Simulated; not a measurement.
## BN (P6_3mc): S_N, q = −1

How does the lattice of BN (P6_3mc) respond to S_N at charge −1, and which states lie at the filling edge? The model is a cell of 128 host atoms with 1 N taken out and 1 S put in.

Calculated with an electronic-structure code; plane-wave PAW DFT, r2SCAN and PBEsol; relaxation and single points of a defect supercell at fixed charge in a uniform background.

**1. The starting structure**

The cell holds 128 atoms: 64 B, 63 N and 1 S. Its edges and angles: a = 12.182 Å, b = 12.182 Å, c = 9.832 Å, α = 126.2°, β = 126.2°, γ = 92.6°. It derives from BN (space group P6_3mc). Nearest the centre at fractional (0.552, 0.385, 0.500): S94 at 0.00 Å, B82 at 1.56 Å, B4 at 1.56 Å, B113 at 1.56 Å, B24 at 1.58 Å, N96 at 2.54 Å, N111 at 2.54 Å, N15 at 2.54 Å. The cell carries charge −1.

The host's dielectric constants go in as inputs: (4.59, 4.59, 4.76) for the electrons alone, (6.67, 6.67, 7.23) with the ions, computed on the host (DFPT, PBEsol, on the r2SCAN cell), and a cell off the functional's own equilibrium shifts the ionic part.

The cell's shortest repeat is 9.8 Å.

**2. Relaxation, r2SCAN**

Random displacements of about 0.05 Å break the site symmetry at the start, so that the relaxation can reach a distorted minimum if there is one. Forces are taken at one point at (¼, ¼, ¼). The cell holds 1 electron more than the neutral one, with a uniform background that keeps it neutral on the whole.

File qm1.relax/input.yaml:

```yaml
crystal:
  lattice:
    - [-3.81497882, 2.20257905, 4.20687859]
    - [3.81497882, -2.20257905, 4.20687859]
    - [1.27165961, 2.20257905, -4.20687859]
  atoms:
    - { symbol: B, position: [0.33368227, 0.16701561, 0.5] }
    - { symbol: B, position: [0.33368227, 0.66701561, 0.0] }
    - { symbol: B, position: [0.83368227, 0.16701561, 0.0] }
    - { symbol: B, position: [0.83368227, 0.66701561, 0.5] }
    - { symbol: B, position: [0.41701561, 0.08368227, 0.0] }
    - { symbol: B, position: [0.41701561, 0.58368227, 0.5] }
    - { symbol: B, position: [0.91701561, 0.08368227, 0.5] }
    - { symbol: B, position: [0.91701561, 0.58368227, 0.0] }
    - { symbol: "N", position: [0.02098439, 0.35431773, 0.0] }
    - { symbol: "N", position: [0.02098439, 0.85431773, 0.5] }
    - { symbol: "N", position: [0.52098439, 0.35431773, 0.5] }
    - { symbol: "N", position: [0.52098439, 0.85431773, 0.0] }
    - { symbol: "N", position: [0.10431773, 0.27098439, 0.5] }
    - { symbol: "N", position: [0.10431773, 0.77098439, 0.0] }
    - { symbol: "N", position: [0.60431773, 0.27098439, 0.0] }
    - { symbol: "N", position: [0.60431773, 0.77098439, 0.5] }
  supercell: [2, 2, 2]
  defects: [{ substitution: { at: 93, symbol: S } }]
total_charge: -1
basis:
  ecutwfc: 500
  xc_grid: 2
hamiltonian:
  xc: r2scan
  pseudopotentials: { kind: paw, paw: { folder: soft_1 } }
kpoints:
  mp_grid: { grid: [1, 1, 1], shift: [0.25, 0.25, 0.25] }
scf:
  occupations: { method: fixed }
  max_iter: 100
output:
  forces: true
  charged_corrections: { epsilon: [4.59, 4.59, 4.76], static_epsilon: [6.67, 6.67, 7.23] }
relax:
  f_tol: 0.02
  max_steps: 80
  random_displacement: { amplitude: 0.05, seed: 5810 }
checkpoint:
  write: "../qm1.relax.run"
  compress: false
  write_wavefunctions: true
  write_every: 100000
```

Launch:

```bash
$ dft run input.yaml --threads 8 --pin off --max-ram 22609MiB --backend cpu --events-out ev --progress --plain --runs-dir out
```

Numbers of over 12 decimals in the logs are rounded to 6 here.

Log:

```text
[... repeated set-up lines and file paths are left out, and long positions are rounded to six places ...]
Engine: dft, aarch64-unknown-linux-gnu
Pseudopotentials: kind: paw
Pseudopotential: B, paw, valence charge 3, recommended cutoff 500 eV (meta_gga), soft_1/B.paw
Pseudopotential: N, paw, valence charge 5, recommended cutoff 500 eV (meta_gga), soft_1/N.paw
Pseudopotential: S, paw, valence charge 6, recommended cutoff 500 eV (meta_gga), soft_1/S.paw
Functional definition: r2SCAN
  parameter k0 = 0.174
  parameter k1 = 0.065
  parameter a1 = 4.9479
  exchange = r2scan_x(k0 = k0, k1 = k1, a1 = a1)
  correlation = r2scan_c
Crystal: 128 atoms, lattice volume = 754.123 Å³
Basis set: ecut = 500 eV, 19137 PW (Γ), exchange–correlation on 180×180×144 points (8 copies of the dense FFT grid, shifted against one another)
Bands: 385, of which v1, the nominal top of the filled ones, is band 257 counted from 1 (256 counted from 0)
Symmetry: 1 space group operations
k-points: 1
Non-local potential: B, projectors of the file, l = 0: 2, l = 1: 2, l = 2: 1
Non-local potential: N, projectors of the file, l = 0: 2, l = 1: 2, l = 2: 1
Non-local potential: S, projectors of the file, l = 0: 2, l = 1: 2, l = 2: 1
PAW form: soft (Blöchl's): semilocal exchange-correlation on the pseudo side does not see the compensation charge
PAW frozen core: B, regenerated for the run's functional (the file was generated under x = pbe(κ = 0.804, μ = 0.219515), c = pbe(β = 0.066725))
PAW frozen core: N, regenerated for the run's functional (the file was generated under x = pbe(κ = 0.804, μ = 0.219515), c = pbe(β = 0.066725))
PAW frozen core: S, regenerated for the run's functional (the file was generated under x = pbe(κ = 0.804, μ = 0.219515), c = pbe(β = 0.066725))
PAW one-centre angular grid: B, 302 points (default); XC on 223 of its mesh's 2233 points in the sphere
PAW one-centre angular grid: N, 302 points (default); XC on 160 Gauss nodes
PAW one-centre angular grid: S, 302 points (default); XC on 160 Gauss nodes
Initial density: superposition of atomic densities (chi_scale 0.1, normalization cell, long waves kept (reshape's long-wave potential 0.16 eV rms))
Initial wavefunctions: pseudopotential atomic-orbital guess
Functional: x = r2scan, c = r2scan; τ floored in thin density (d = 2e-4 eV/Å³)
SCF iter   1: F=—  HF=-35316.342064 eV  |F-HF|=—  |Δ(HF+E_count)|=         —  Δρ=1.45e-1  dr2=1.30e2  dr2_τ=3.19e1  ethr=3.10e-3  ⟨swp⟩=5.0  Hψ=1308  notcnv=0  defer=124
preconditioner: auto → Resta (q_TF=auto, 2.559 Å⁻¹)  ε∞=3.6  [insulator: Δε(μ)=0.030 eV  Ē_g=19.117 eV  n_scr=192 (ndim 8)  ℏωp=30.7 eV  f_vac=0.000  ε∞_Penn≈3.6]
SCF iter   2: F=—  HF=-35297.047558 eV  |F-HF|=—  |Δ(HF+E_count)|=    1.93e1  Δρ=6.64e-2  dr2=2.17e1  dr2_τ=2.30e0  ethr=3.10e-3  ⟨swp⟩=3.0  Hψ=658  notcnv=0  defer=126
SCF iter   3: F=—  HF=-35300.472505 eV  |F-HF|=—  |Δ(HF+E_count)|=    3.42e0  Δρ=2.55e-2  dr2=3.77e0  dr2_τ=2.57e-1  ethr=3.10e-3  ⟨swp⟩=3.0  Hψ=460  notcnv=0  defer=126
SCF iter   4: F=—  HF=-35300.665337 eV  |F-HF|=—  |Δ(HF+E_count)|=   1.93e-1  Δρ=1.04e-2  dr2=1.13e0  dr2_τ=8.37e-2  ethr=7.33e-4  ⟨swp⟩=3.0  Hψ=461  notcnv=0  defer=126
SCF iter   5: F=—  HF=-35300.483115 eV  |F-HF|=—  |Δ(HF+E_count)|=   1.82e-1  Δρ=5.33e-3  dr2=2.21e-1  dr2_τ=8.23e-3  ethr=2.20e-4  ⟨swp⟩=3.0  Hψ=398  notcnv=0  defer=126
SCF iter   6: F=—  HF=-35300.460698 eV  |F-HF|=—  |Δ(HF+E_count)|=   2.24e-2  Δρ=1.73e-3  dr2=2.06e-2  dr2_τ=8.67e-4  ethr=4.31e-5  ⟨swp⟩=3.0  Hψ=461  notcnv=0  defer=126
SCF iter   7: F=—  HF=-35300.466779 eV  |F-HF|=—  |Δ(HF+E_count)|=   6.08e-3  Δρ=4.00e-3  dr2=1.56e-1  dr2_τ=4.97e-3  ethr=4.01e-6  ⟨swp⟩=4.0  Hψ=525  notcnv=0  defer=126
SCF iter   8: F=—  HF=-35300.462786 eV  |F-HF|=—  |Δ(HF+E_count)|=   3.99e-3  Δρ=1.56e-3  dr2=2.09e-2  dr2_τ=7.27e-4  ethr=4.01e-6  ⟨swp⟩=3.0  Hψ=461  notcnv=0  defer=126
SCF iter   9: F=—  HF=-35300.461704 eV  |F-HF|=—  |Δ(HF+E_count)|=   1.08e-3  Δρ=4.72e-4  dr2=2.29e-3  dr2_τ=5.83e-5  ethr=4.01e-6  ⟨swp⟩=2.0  Hψ=265  notcnv=0  defer=126
SCF iter  10: F=—  HF=-35300.461483 eV  |F-HF|=—  |Δ(HF+E_count)|=   2.20e-4  Δρ=4.58e-4  dr2=1.76e-3  dr2_τ=4.91e-5  ethr=4.46e-7  ⟨swp⟩=2.0  Hψ=386  notcnv=0  defer=126
SCF iter  11: F=—  HF=-35300.461462 eV  |F-HF|=—  |Δ(HF+E_count)|=   2.13e-5  Δρ=2.74e-4  dr2=6.70e-4  dr2_τ=2.80e-5  ethr=3.42e-7  ⟨swp⟩=2.0  Hψ=263  notcnv=0  defer=126
SCF iter  12: F=—  HF=-35300.461440 eV  |F-HF|=—  |Δ(HF+E_count)|=   2.18e-5  Δρ=1.13e-4  dr2=1.14e-4  dr2_τ=6.47e-7  ethr=1.30e-7  ⟨swp⟩=2.0  Hψ=266  notcnv=0  defer=126
SCF iter  13: F=-35300.461435 eV  HF=-35300.461436 eV  |F-HF|=1.50e-6  |Δ(HF+E_count)|=   3.86e-6  Δρ=1.81e-5  dr2=3.21e-6  dr2_τ=1.50e-7  ethr=1.95e-9  ⟨swp⟩=3.0  Hψ=1210  notcnv=0
SCF 1 converged in 13 iterations: F = -35300.461435 eV  dr2 = 3.21e-6
  greatest PAW one-centre occupation: 0.895 electrons in one spin orbital (limit 2), on the S atom at site 93 (counted from 0), in its partial waves of l = 0
relax step   1: F+E_penalty+E_count = -35300.46143481 eV  Δ(F+E_penalty+E_count) = +0.000e0 eV  max|allowed force component| = 9.362e0 eV/Å  Δτ_max = 0.0000 Å  (13 SCF iters, dr2 threshold 1.00e-5 eV, accepted)
[... the SCF cycles and remarks between the steps are left out from here to the last step ...]
relax step   2: F+E_penalty+E_count = -35306.95890796 eV  Δ(F+E_penalty+E_count) = -6.497e0 eV  max|allowed force component| = 5.201e0 eV/Å  Δτ_max = 0.0996 Å  (6 SCF iters, dr2 threshold 1.00e-4 eV, accepted)
relax step   3: F+E_penalty+E_count = -35308.15051227 eV  Δ(F+E_penalty+E_count) = -1.192e0 eV  max|allowed force component| = 4.348e0 eV/Å  Δτ_max = 0.2000 Å  (6 SCF iters, dr2 threshold 1.00e-4 eV, accepted)
relax step   4: F+E_penalty+E_count = -35309.22605277 eV  Δ(F+E_penalty+E_count) = -1.076e0 eV  max|allowed force component| = 4.145e-1 eV/Å  Δτ_max = 0.1527 Å  (6 SCF iters, dr2 threshold 1.00e-4 eV, accepted)
relax step   5: F+E_penalty+E_count = -35309.26750328 eV  Δ(F+E_penalty+E_count) = -4.145e-2 eV  max|allowed force component| = 5.010e-1 eV/Å  Δτ_max = 0.0134 Å  (5 SCF iters, dr2 threshold 1.07e-5 eV, accepted)
relax step   6: F+E_penalty+E_count = -35309.15482591 eV  Δ(F+E_penalty+E_count) = +1.127e-1 eV  max|allowed force component| = 1.287e0 eV/Å  Δτ_max = 0.1128 Å  (6 SCF iters, dr2 threshold 1.57e-5 eV, rejected (line search))
relax step   7: F+E_penalty+E_count = -35309.30163857 eV  Δ(F+E_penalty+E_count) = -3.414e-2 eV  max|allowed force component| = 6.341e-1 eV/Å  Δτ_max = 0.0321 Å  (8 SCF iters, accepted)
[...]
relax step  22: F+E_penalty+E_count = -35309.94023820 eV  Δ(F+E_penalty+E_count) = -1.530e-2 eV  max|allowed force component| = 1.331e0 eV/Å  Δτ_max = 0.1954 Å  (5 SCF iters, dr2 threshold 1.00e-4 eV, accepted)
relax step  23: F+E_penalty+E_count = -35310.00602716 eV  Δ(F+E_penalty+E_count) = -6.579e-2 eV  max|allowed force component| = 7.482e-1 eV/Å  Δτ_max = 0.0834 Å  (4 SCF iters, dr2 threshold 1.00e-4 eV, accepted)
relax step  24: F+E_penalty+E_count = -35310.09523992 eV  Δ(F+E_penalty+E_count) = -8.921e-2 eV  max|allowed force component| = 6.332e-1 eV/Å  Δτ_max = 0.1499 Å  (5 SCF iters, dr2 threshold 1.00e-4 eV, accepted)
relax step  25: F+E_penalty+E_count = -35310.11736566 eV  Δ(F+E_penalty+E_count) = -2.213e-2 eV  max|allowed force component| = 5.340e-1 eV/Å  Δτ_max = 0.0426 Å  (4 SCF iters, dr2 threshold 1.00e-4 eV, accepted)
relax step  26: F+E_penalty+E_count = -35310.13847498 eV  Δ(F+E_penalty+E_count) = -2.111e-2 eV  max|allowed force component| = 1.093e-1 eV/Å  Δτ_max = 0.0246 Å  (4 SCF iters, dr2 threshold 1.00e-4 eV, accepted)
relax step  27: F+E_penalty+E_count = -35310.14097201 eV  Δ(F+E_penalty+E_count) = -2.497e-3 eV  max|allowed force component| = 8.891e-2 eV/Å  Δτ_max = 0.0140 Å  (5 SCF iters, dr2 threshold 7.46e-7 eV, accepted)
relax step  28: F+E_penalty+E_count = -35310.14076230 eV  Δ(F+E_penalty+E_count) = +2.097e-4 eV  max|allowed force component| = 2.040e-1 eV/Å  Δτ_max = 0.0074 Å  (5 SCF iters, dr2 threshold 4.94e-7 eV, rejected (line search))
SCF iter   1: F=—  HF=-35310.142130 eV  |F-HF|=—  |Δ(HF+E_count)|=         —  Δρ=3.21e-4  dr2=5.28e-4  dr2_τ=1.02e-3  ethr=9.57e-7  ⟨swp⟩=5.0  Hψ=732  notcnv=0  defer=126
SCF iter   2: F=—  HF=-35310.142216 eV  |F-HF|=—  |Δ(HF+E_count)|=   8.61e-5  Δρ=1.70e-4  dr2=1.19e-4  dr2_τ=3.80e-6  ethr=1.03e-7  ⟨swp⟩=2.0  Hψ=588  notcnv=0  defer=126
SCF iter   3: F=—  HF=-35310.142225 eV  |F-HF|=—  |Δ(HF+E_count)|=   8.61e-6  Δρ=3.04e-5  dr2=3.68e-6  dr2_τ=9.33e-7  ethr=2.32e-8  ⟨swp⟩=3.0  Hψ=459  notcnv=0  defer=123
SCF iter   4: F=—  HF=-35310.142113 eV  |F-HF|=—  |Δ(HF+E_count)|=   1.12e-4  Δρ=7.76e-6  dr2=2.35e-7  dr2_τ=3.77e-8  ethr=7.15e-10  ⟨swp⟩=3.0  Hψ=517  notcnv=0  defer=123
SCF iter   5: F=-35310.142113 eV  HF=-35310.142113 eV  |F-HF|=7.13e-10  |Δ(HF+E_count)|=   9.45e-8  Δρ=1.92e-6  dr2=1.79e-8  dr2_τ=3.59e-9  ethr=1.95e-11  ⟨swp⟩=5.0  Hψ=1100  notcnv=0
SCF 29 converged in 5 iterations: F = -35310.142113 eV  dr2 = 1.79e-8
relax step  29: F+E_penalty+E_count = -35310.14211280 eV  Δ(F+E_penalty+E_count) = -1.141e-3 eV  max|allowed force component| = 1.147e-2 eV/Å  Δτ_max = 0.0036 Å  (5 SCF iters, accepted)
NSCF: frozen V_eff on 1 k-points
the band table was solved once a step of the walk had ended and its energy, with any forces and stress, was formed, with the checks that follow a solve (1959 applications of the Hamiltonian). They found nothing against the state; [...]
iter 1 solved again at ethr=3.51e-12 eV; its pass at ethr=3.10e-3 eV (dr2=1.80e-8 eV) is discarded
SCF iter   1: F=—  HF=-35310.142113 eV  |F-HF|=—  |Δ(HF+E_count)|=         —  Δρ=1.92e-6  dr2=1.80e-8  dr2_τ=3.60e-9  ethr=3.51e-12  ⟨swp⟩=1.0  Hψ=1069  notcnv=0
SCF iter   2: F=-35310.142113 eV  HF=-35310.142113 eV  |F-HF|=2.59e-9  |Δ(HF+E_count)|=   1.70e-9  Δρ=9.43e-7  dr2=3.62e-9  dr2_τ=4.07e-10  ethr=3.49e-12  ⟨swp⟩=4.0  Hψ=843  notcnv=0
SCF 30 converged in 2 iterations: F = -35310.142113 eV  dr2 = 3.62e-9
NSCF: frozen V_eff on 1 k-points
the band table was solved once a step of the walk had ended and its energy, with any forces and stress, was formed, with the checks that follow a solve (1193 applications of the Hamiltonian). They found nothing against the state; [...]
SCF converged after 2 iterations
Free energy (F): -35310.142113 eV
Harris-Foulkes:  -35310.142113 eV  (|F-HF|=2.59e-9)
Internal energy: -35310.142113 eV  (E = F + TS)
E sigma→0 (E₀):  -35310.142113 eV
Fermi energy:    14.219913 eV
--- Per-component energies (eV) ---
  E_band       = 1489.388545
  E_kinetic    = 11836.419782
  E_local      = -10155.342185  (includes V_loc(G=0)·N_el)
  E_nonlocal   = 2674.630127
  E_hartree    = 3192.775216
  E_xc         = -5938.201599
  E_vxc        = -8148.669615  (∫ρ·V_xc dr)
  E_paw        = -13922.484233  (= ΣΔE_a)
  E_vpaw       = -1546.892758  (= ΣTr[D̂ρ^β])
  E_aug_tail   = 0.001315  (compensation charges beyond the density's cutoff)
  E_vtau       = 443.691302  (kinetic-family band-sum trace: ∫τ·v_τ [+ j·A + Jᵃ·Aᵃ] dr)
  E_ewald      = -22994.787884
  E_core_change = -3.152652  (= ΣΔE_core)
  E_smearing   = -0.000000  (= −TS)
  E_closure    = -0.000000  (closes the sum)
  E_deformation_potential = -20.993417  (in the stress; not in F)
  Σ components = -35310.142113   (vs F -35310.142113, Δ=0.00e0)
--- Forces (eV/Å), atoms counted from 1 ---
  atom   1  B      0.00095454     0.00089104    -0.00229660
  atom   2  B      0.00035752    -0.00196171    -0.00068276
  [... 1 atom left out ...]
  atom   4  B      0.00395820     0.00404830    -0.00248181
  [... 10 atoms left out ...]
  atom  15  N     -0.00088686     0.00007515    -0.00228185
  atom  16  N      0.00236816    -0.00150616    -0.00196741
  [... 7 atoms left out ...]
  atom  24  B      0.00204801     0.00031107    -0.00786864
  [... 52 atoms left out ...]
  atom  77  N     -0.00523882    -0.00017546    -0.00259048
  [... 4 atoms left out ...]
  atom  82  B      0.00927806    -0.00852484    -0.00228749
  [... 11 atoms left out ...]
  atom  94  S      0.01146682     0.00512596    -0.00028629
  [... 1 atom left out ...]
  atom  96  N      0.00169249    -0.00248458    -0.00087273
  [... 14 atoms left out ...]
  atom 111  N      0.00024135     0.00455965    -0.00123656
  [... 1 atom left out ...]
  atom 113  B     -0.00317373     0.00778564     0.00157037
  [... 15 atoms left out ...]
  max |Σ_I F_I| component: 6.26e-4 eV/Å
--- Charged-cell corrections in eV (Makov–Payne, q = -1.000 e, ε = [6.670, 6.670, 7.230]) ---
  F (periodic)     = -35310.142113  (uncorrected; the corrections below are reported, never added to it)
  E_corr1          = +0.332782  (monopole, q²α_M/2ε̄L, of the cell on which ε is isotropic)
  F Makov-Payne    = -35309.809330  (F + E_corr1; no measured alignment; for a localised charge, not one spread in a band: unchecked)
  no potential alignment in this run, which stands beside a crystal: run the host's input off dft write-host-input, and read the two finished runs by dft place-levels (neither reads a slab, a wire or a sheet, whose cell leaves a vacuum)
--- Band table (eV) ---
  k-point 0: bands = ["-9.8583", "-9.8189", "-9.2024", "-9.1665", [... 377 left out ...] "24.1166", "24.1536", "24.1844", "24.2227"]
--- Relaxed structure (29 steps of the walk, 26 accepted, 0 SCFs on fresh bases) ---
  F+E_penalty+E_count = -35310.14211280 eV   max|allowed force component| = 1.147e-2 eV/Å
  atoms:
    - { symbol: B, position: [0.164861, 0.081761, 0.249487] }
    - { symbol: B, position: [0.164481, 0.333363, -0.003973] }
    [... 1 atom left out ...]
    - { symbol: B, position: [0.399882, 0.327262, 0.218258] }
    [... 10 atoms left out ...]
    - { symbol: N, position: [0.298146, 0.131877, -0.007735] }
    - { symbol: N, position: [0.296323, 0.384257, 0.240915] }
    [... 7 atoms left out ...]
    - { symbol: B, position: [0.426697, 0.324195, 0.505663] }
    [... 52 atoms left out ...]
    - { symbol: N, position: [0.554157, 0.131802, 0.247848] }
    [... 4 atoms left out ...]
    - { symbol: B, position: [0.682067, 0.326038, 0.499902] }
    [... 11 atoms left out ...]
    - { symbol: S, position: [0.551096, 0.384083, 0.501548] }
    [... 1 atom left out ...]
    - { symbol: N, position: [0.806627, 0.384838, 0.753345] }
    [... 14 atoms left out ...]
    - { symbol: N, position: [0.806731, 0.640634, 0.009221] }
    [... 1 atom left out ...]
    - { symbol: B, position: [0.684850, 0.610881, 0.782783] }
    [... 15 atoms left out ...]
```

Wall time 12 min (8 threads of Arm Neoverse V2, shared host); peak memory 2.8 GiB; 49 min of CPU time.

The steps of the relaxation (22 of 29):

```
step  energy less that of the first step (eV)  largest force component (eV/Å)
   1                                   0.0000                          9.3624
   2                                  -6.4975                          5.2009
   4                                  -8.7646                          0.4145
   5                                  -8.8061                          0.5010
   6                                  -8.6934                          1.2871
   8                                  -8.7832                          1.3458
   9                                  -8.8777                          0.4095
  10                                  -8.8943                          0.4370
  12                                  -8.9142                          0.2403
  13                                  -8.9400                          0.4941
  14                                  -9.0388                          0.9343
  16                                  -9.2452                          1.3574
  17                                  -9.3790                          0.5685
  18                                  -9.4138                          0.2890
  20                                  -9.4455                          0.3415
  21                                  -9.4635                          0.3643
  22                                  -9.4788                          1.3307
  24                                  -9.6338                          0.6332
  25                                  -9.6559                          0.5340
  26                                  -9.6770                          0.1093
  28                                  -9.6793                          0.2040
  29                                  -9.6807                          0.0115
```

Relaxation steps 6, 8, 28 were tried and not accepted.

The atoms that moved most (Å, from the sites as typed, ahead of the random displacement, the mean shift of all atoms taken out):

```
atom      dx      dy      dz  length
 B24   0.505  -0.261  -0.044   0.570
 B55  -0.394  -0.214   0.152   0.474
B113   0.156   0.100   0.105   0.213
 B82  -0.172   0.096   0.065   0.208
  B4   0.002  -0.190   0.071   0.203
 N89  -0.144   0.089  -0.076   0.186
 N90   0.044   0.090  -0.110   0.149
N105   0.097   0.060  -0.046   0.123
```

The largest force component ends at 0.0115 eV/Å, within the tolerance of 0.02 eV/Å. The energy fell by 9.68 eV, counted from the randomly displaced start.

Neighbours of S94 at the end:

```
atom  distance (Å)
 B24         1.684
B113         1.779
 B82         1.780
  B4         1.780
N125         2.564
 B55         2.566
N111         2.583
 N96         2.585
 N15         2.591
 N77         2.594
 N16         2.609
 N74         2.635
 N92         2.643
```

Among the bonds that opened: B24–N89 1.56 to 2.28 Å; B55–N105 1.56 to 2.16 Å.

Among the atoms that came to bonding distance: B55–B24 1.66 Å (from 2.54).

(Continued in part 2 of 2.)

[Logs are printed without paths, hosts, clocks, repeated set-up lines and the standing remarks that a program may print on its own settings, such as how far it seeks lower states.]

[Hosts, paths, dates, database ids (printed as entryN), source tags and the programs' standing remarks are cut or masked in the printed files.]

[A defect's name tells the site on which it was built; relaxed atoms can leave that site.]

[For some hosts the program warned that the k-mesh of the response run may be too coarse for force constants and the static dielectric constant; such warnings are not shown here.]
